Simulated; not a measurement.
# Bands by layer and vacuum level of the (001) face of hcp Hf (6-atom slab), part 2 of 3

How far below the vacuum do the levels of the (001) face of hcp Hf (6-atom slab) lie, and where along the normal do they sit? Spin–orbit coupling is left out of the bands unless a step names it.

DFT, PBEsol, plane-wave PAW, default files, scalar-relativistic.

So far, work function, upper face (eV): step 3 (relaxation) 4.41.

### Step 4. Layer-resolved bands, DOS and potential (continued)

Shapes are the site's partial DOS without matrix elements, which overweights lines from ligand s bands. The intensity, Hf L-beta5 by emission energy less the core level's binding energy, zero at the Fermi level; read off at these points:

```
emission energy less the core level's binding energy (eV)  intensity, Hf L-beta5 (% of the unpolarised maximum)
                                                    -29.0                                                 0.946
                                                    -28.0                                                  1.00
                                                    -27.0                                                  1.07
                                                    -26.0                                                  1.15
                                                    -25.0                                                  1.25
                                                    -24.0                                                  1.36
                                                    -23.0                                                  1.49
                                                    -22.0                                                  1.64
                                                    -21.0                                                  1.81
                                                    -20.0                                                  2.01
                                                    -19.0                                                  2.25
                                                    -18.0                                                  2.54
                                                    -17.0                                                  2.88
                                                    -16.0                                                  3.31
                                                    -15.0                                                  3.83
                                                    -14.0                                                  4.50
                                                    -13.0                                                  5.35
                                                    -12.0                                                  6.42
                                                    -11.0                                                  7.77
                                                    -10.0                                                  9.56
                                                     -9.0                                                  12.1
                                                     -8.0                                                  15.9
                                                     -7.0                                                  21.7
                                                     -6.0                                                  30.7
                                                     -5.0                                                  44.3
                                                     -4.0                                                  62.9
                                                     -3.0                                                  83.2
                                                     -2.0                                                  97.7
                                                     -1.5                                                 100.0
                                                     -1.0                                                  97.9
                                                      0.0                                                  81.2
                                                      1.0                                                  58.0
```

Window up to 1.0 eV; the window's lower edge cuts through Hf 5p, whose entries are artefacts of the cut. Shell moments, by row:

```
element  shell  occupied states an atom  centre of occupied part (eV)  rms width of occupied part (eV)  centre up to the window's top (eV)  rms width up to the window's top (eV)
     Hf     6s                   0.8604                        -3.673                            1.799                               -3.28                                  2.113
     Hf     5p                   0.3092                        -29.96                          0.05388                              -29.96                                0.05388
     Hf    6p*                   0.1297                        -1.745                            1.614                             -0.6016                                  1.665
     Hf     5d                    3.011                        -1.682                            1.326                              -0.958                                  1.536
     Hf     4f                    13.99                        -11.77                           0.2454                              -11.77                                 0.2694
```

The spectra weight each projected shell by its atomic cross section (Dirac–Hartree–Slater) and angular factor, for linear light with the analyser at 0° from the polarisation. Broadening, on top of any smearing of the DOS itself: a Gaussian of 0.2 eV and a Lorentzian of 0.1 eV plus 0 times the binding energy (full widths), Fermi edge at 20 K. Each atom is damped by exp[−depth/(λ cos θ)], θ = 0° from the normal, λ from the universal curve. Curves are cut 10 eV under the photon energy, above any shell that the free atom's threshold puts out of reach, or at the lower edge of the window: 10.7 eV at 21.2 eV, 30 eV at 100 eV, 30 eV at 1486.7 eV and 30 eV at 5414.7 eV. A star in tables and legends marks shells that hold the states left over by the projection (0.4 % of the filled ones), a stand-in for orbitals that the files don't project on. Dipole terms alone, which is rough above 3 keV; no background, satellites or final-state effects.

How the area divides among the shells (%):

```
shell  21.2 eV  100 eV  1486.7 eV  5414.7 eV
Hf 6s      0.0     0.2        0.2        2.7
Hf 5p      0.0     0.4        0.5        5.5
Hf 5d     99.6     4.8        3.2       13.8
Hf 4f      0.0    94.6       96.0       77.8
```

The window's lower edge cuts through Hf 5p, so the shares at energies that reach it are artefacts of the cut.

Cross sections used, in Mb an electron:

```
shell  21.2 eV  100 eV  1486.7 eV  5414.7 eV
Hf 6s    0.019  0.0078     2.0e-4     2.1e-5
Hf 5p        -   0.096     0.0023     2.1e-4
Hf 5d      4.4   0.045     1.0e-3     4.1e-5
Hf 4f        -    0.39     0.0073     6.2e-5
```

Regions along c: top from 15.9 to 23.5 Å, middle from 10.8 to 15.9 Å.

States with weight above 0.08 nearest the zero at K of the zone, within the window kept, -7.2 to 1.3 eV (levels that the program groups as degenerate share a row):

```
E (eV)  weight, total  weight, top  weight, middle
 -1.75           2.00         0.35            1.30
 -1.60           1.00         0.33            0.34
 -1.39           1.00         0.32            0.37
 -1.37           1.00         0.13            0.75
 -1.14           2.00         0.97            0.05
 -0.05           2.00         0.57            0.86
  0.16           2.00         0.61            0.77
  0.20           1.00         0.49            0.01
  0.21           1.00         0.49            0.02
  0.50           2.00         0.79            0.42
```

States with weight above 0.08 nearest the zero at Γ of the zone, within the window kept, -7.2 to 1.3 eV (levels that the program groups as degenerate share a row):

```
E (eV)  weight, total  weight, top  weight, middle
 -3.75           1.00         0.26            0.49
 -0.17           1.00         0.41            0.17
 -0.17           1.00         0.42            0.15
  0.45           1.00         0.17            0.67
  0.45           1.00         0.33            0.34
  0.92           1.00         0.27            0.46
  0.95           2.00         0.82            0.35
  0.96           2.00         0.60            0.80
  1.08           2.00         0.71            0.58
  1.15           2.00         0.75            0.50
```

States with weight above 0.08 nearest the zero at M of the zone, within the window kept, -7.2 to 1.3 eV (levels that the program groups as degenerate share a row):

```
E (eV)  weight, total  weight, top  weight, middle
 -1.84           1.00         0.31            0.38
 -1.48           1.00         0.47            0.07
 -1.15           1.00         0.26            0.49
 -0.98           1.00         0.29            0.43
 -0.97           1.00         0.21            0.58
  0.35           1.00         0.44            0.13
  0.47           1.00         0.42            0.16
  0.87           1.00         0.27            0.46
  1.18           1.00         0.16            0.69
  1.24           1.00         0.45            0.10
```

The largest force component on a free atom is 0.009 eV/Å, so the atoms are at rest for these settings too. At the Fermi level the DOS is 6.68 states/eV a cell, and on the broadened curves Hf 5d holds 86 % of the total there.

Run time: 26 s on 4 threads of Arm Neoverse V1, shared host (SCF, states at listed k-points, fields at the nuclei and DOS, PBEsol, Hf, 6 atoms, k-mesh 12×12×1, cutoff 420 eV).

(Continued in part 3 of 3.)

[Logs are printed without paths, hosts, clocks, repeated set-up lines and the standing remarks that a program may print on its own settings, such as how far it seeks lower states.]

[Hosts, paths, dates, database ids (printed as entryN), source tags and the programs' standing remarks are cut or masked in the printed files.]

[Maps of the electrostatic potential energy from the program leave out the sawtooth potential of an applied field or a dipole correction, so their vacuum need not be flat; work functions include it.]
